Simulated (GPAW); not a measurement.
Consider NiS2 (Pnnm).

```
Ni S
1.0
     4.61226    0.00000    0.00000
     0.00000    5.70340    0.00000
     0.00000    0.00000    3.56422
Ni S
2 4
Cartesian
  0.0000 0.0000 0.0000
  2.3061 2.8517 1.7821
  1.4782 5.0761 1.7821
  0.8279 2.2244 0.0000
  3.7844 3.4790 0.0000
  3.1340 0.6273 1.7821
```

Absorber: atom 1, with 2 S at 2.37 Å and 4 S at 2.40 Å (octahedral, site symmetry 2/m). Method: GPAW, LDA, excited-electron core hole (neutral cell), 12-atom cell with 5.8 Å between holes, 4×4×4 k points, dipole transitions, Gaussian full width 1.44 eV up to 4 eV, rising linearly to 3.5 eV at 25 eV.

**Question.** Where do the maxima of the Ni K edge fall?

Main maxima up to 30 eV above the zero (height): 2.0 eV (0.14), 7.0 eV (1.88) and 18.9 eV (1.34). A K edge sees empty p states. The first eV above the zero hold little dipole weight, as the lowest empty bands are of d character; the main edge, of 4p character, rises through 0.6 near 5 eV above the zero. The total-energy difference is 8311.72 eV. The tabulated edge of the element is 8333 eV. The functional leaves an error in such absolute values: in the free atom LDA prices this hole 17.6 eV below PBE (computed apart), and PBE is itself good to a few eV.

The Ni K spectrum (energy from the lowest empty level; intensity scaled to a mean of 1 over the first 20 eV; polarised curves are means over the symmetry-equivalent atoms):

| E (eV) | isotropic | ε ∥ x | ε ∥ y | ε ∥ z |
| --- | --- | --- | --- | --- |
| -2.0 | 0.00 | 0.00 | 0.00 | 0.00 |
| -1.5 | 0.00 | 0.00 | 0.00 | 0.00 |
| -1.0 | 0.01 | 0.01 | 0.01 | 0.02 |
| -0.5 | 0.05 | 0.04 | 0.05 | 0.07 |
| 0.0 | 0.11 | 0.08 | 0.11 | 0.13 |
| 0.5 | 0.14 | 0.11 | 0.15 | 0.15 |
| 1.0 | 0.13 | 0.12 | 0.14 | 0.13 |
| 1.5 | 0.13 | 0.15 | 0.11 | 0.11 |
| 2.0 | 0.14 | 0.19 | 0.10 | 0.13 |
| 2.5 | 0.11 | 0.15 | 0.08 | 0.11 |
| 3.0 | 0.07 | 0.09 | 0.05 | 0.07 |
| 3.5 | 0.08 | 0.11 | 0.06 | 0.07 |
| 4.0 | 0.19 | 0.24 | 0.15 | 0.16 |
| 4.5 | 0.37 | 0.44 | 0.38 | 0.30 |
| 5.0 | 0.63 | 0.66 | 0.73 | 0.50 |
| 5.5 | 0.96 | 0.95 | 1.10 | 0.84 |
| 6.0 | 1.36 | 1.35 | 1.33 | 1.41 |
| 6.5 | 1.72 | 1.70 | 1.42 | 2.05 |
| 7.0 | 1.88 | 1.82 | 1.45 | 2.38 |
| 7.5 | 1.79 | 1.72 | 1.47 | 2.17 |
| 8.0 | 1.57 | 1.57 | 1.49 | 1.65 |
| 8.5 | 1.39 | 1.47 | 1.52 | 1.18 |
| 9.0 | 1.28 | 1.40 | 1.53 | 0.92 |
| 9.5 | 1.23 | 1.35 | 1.51 | 0.82 |
| 10.0 | 1.20 | 1.34 | 1.44 | 0.82 |
| 10.5 | 1.18 | 1.33 | 1.35 | 0.86 |
| 11.0 | 1.15 | 1.30 | 1.24 | 0.91 |
| 11.5 | 1.11 | 1.23 | 1.13 | 0.98 |
| 12.0 | 1.10 | 1.15 | 1.06 | 1.08 |
| 12.5 | 1.11 | 1.10 | 1.03 | 1.20 |
| 13.0 | 1.12 | 1.05 | 1.03 | 1.29 |
| 13.5 | 1.12 | 1.00 | 1.05 | 1.32 |
| 14.0 | 1.12 | 0.96 | 1.08 | 1.31 |
| 14.5 | 1.13 | 0.95 | 1.12 | 1.32 |
| 15.0 | 1.16 | 0.98 | 1.15 | 1.34 |
| 15.5 | 1.19 | 1.06 | 1.18 | 1.35 |
| 16.0 | 1.23 | 1.16 | 1.20 | 1.31 |
| 16.5 | 1.25 | 1.27 | 1.23 | 1.25 |
| 17.0 | 1.27 | 1.35 | 1.26 | 1.20 |
| 17.5 | 1.29 | 1.40 | 1.29 | 1.19 |
| 18.0 | 1.32 | 1.40 | 1.32 | 1.22 |
| 18.5 | 1.34 | 1.38 | 1.34 | 1.29 |
| 19.0 | 1.34 | 1.33 | 1.34 | 1.37 |
| 19.5 | 1.33 | 1.26 | 1.31 | 1.42 |
| 20.0 | 1.30 | 1.19 | 1.27 | 1.43 |
| 20.5 | 1.25 | 1.14 | 1.23 | 1.39 |
| 21.0 | 1.21 | 1.13 | 1.19 | 1.32 |
| 21.5 | 1.19 | 1.16 | 1.17 | 1.24 |
| 22.0 | 1.18 | 1.21 | 1.15 | 1.18 |
| 22.5 | 1.18 | 1.26 | 1.15 | 1.14 |
| 23.0 | 1.19 | 1.30 | 1.17 | 1.11 |
| 23.5 | 1.20 | 1.31 | 1.19 | 1.10 |
| 24.0 | 1.19 | 1.29 | 1.19 | 1.07 |
| 24.5 | 1.15 | 1.24 | 1.18 | 1.04 |
| 25.0 | 1.11 | 1.17 | 1.15 | 1.02 |
| 25.5 | 1.07 | 1.09 | 1.11 | 1.00 |
| 26.0 | 1.03 | 1.01 | 1.08 | 1.00 |
| 26.5 | 1.01 | 0.95 | 1.06 | 1.02 |
| 27.0 | 1.00 | 0.90 | 1.05 | 1.06 |
| 27.5 | 1.01 | 0.88 | 1.04 | 1.10 |
| 28.0 | 1.01 | 0.87 | 1.04 | 1.13 |
| 28.5 | 1.02 | 0.88 | 1.04 | 1.14 |
| 29.0 | 1.02 | 0.90 | 1.04 | 1.13 |
| 29.5 | 1.02 | 0.92 | 1.04 | 1.09 |
| 30.0 | 1.00 | 0.94 | 1.04 | 1.03 |
| 30.5 | 0.99 | 0.95 | 1.04 | 0.97 |
| 31.0 | 0.98 | 0.96 | 1.04 | 0.93 |
| 31.5 | 0.96 | 0.96 | 1.03 | 0.89 |
| 32.0 | 0.95 | 0.95 | 1.01 | 0.88 |

The hole lies in one spin channel, while the script sums the empty states of both and takes the lower zero; where the two channels are split, this blurs and shifts the curve. The unit cell's mesh shows no gap over 0.35 eV. That is right for a metallic compound; for a small-gap or correlated insulator it would be the fault of the functional or of the assumed magnetic order, and the hole would be screened too well. Quadrupole 1s→3d transitions, which feed the pre-edge, are not in the dipole spectrum. The starting moments shrank to 0.00 μB or less, so this is hardly a magnetic state. The holes are only 5.8 Å apart, so the shape is probably not converged with cell size; no larger cell was run here. The mesh is coarse (0.31 Å⁻¹ between points), so small maxima may be mesh ripples. Lifetime broadening is put in by hand, and intensities beyond about 20 eV depend on it and on the partial waves. The structure is a computed Materials Project entry and may be a hypothetical form.

Measured cost of the runs behind these results (GPAW, LDA, spin-polarised, NiS2, cutoff 430 eV), all on 4 MPI ranks of Intel Xeon 6975P-C (Granite Rapids), shared host:

| run | atoms | k-mesh | spectrum's k-mesh | empty bands | core hole | wall time |
| --- | --- | --- | --- | --- | --- | --- |
| SCF | 6 | 4×3×5 | – | – | – | 16 s |
| core-level spectrum | 12 | 3×3×3 | 4×4×4 | 134 | XCH | 2.7 min |

[Banner, clock and machine lines of the logs are left out without a mark of their own.]

[Logs are printed without paths, hosts, clocks, repeated set-up lines and the standing remarks that a program may print on its own settings, such as how far it seeks lower states.]

[Hosts, paths, dates, database ids (printed as entryN), source tags and the programs' standing remarks are cut or masked in the printed files.]

[Lists of maxima count a maximum above −3 eV only where it reaches 4 % of the highest in the window and stands out from its surroundings by 2 % of it (1.5 % where it reaches 55 %); shoulders and weaker maxima are passed over, and of the rest the first, up to two pre-edge ones and the few strongest are named.]
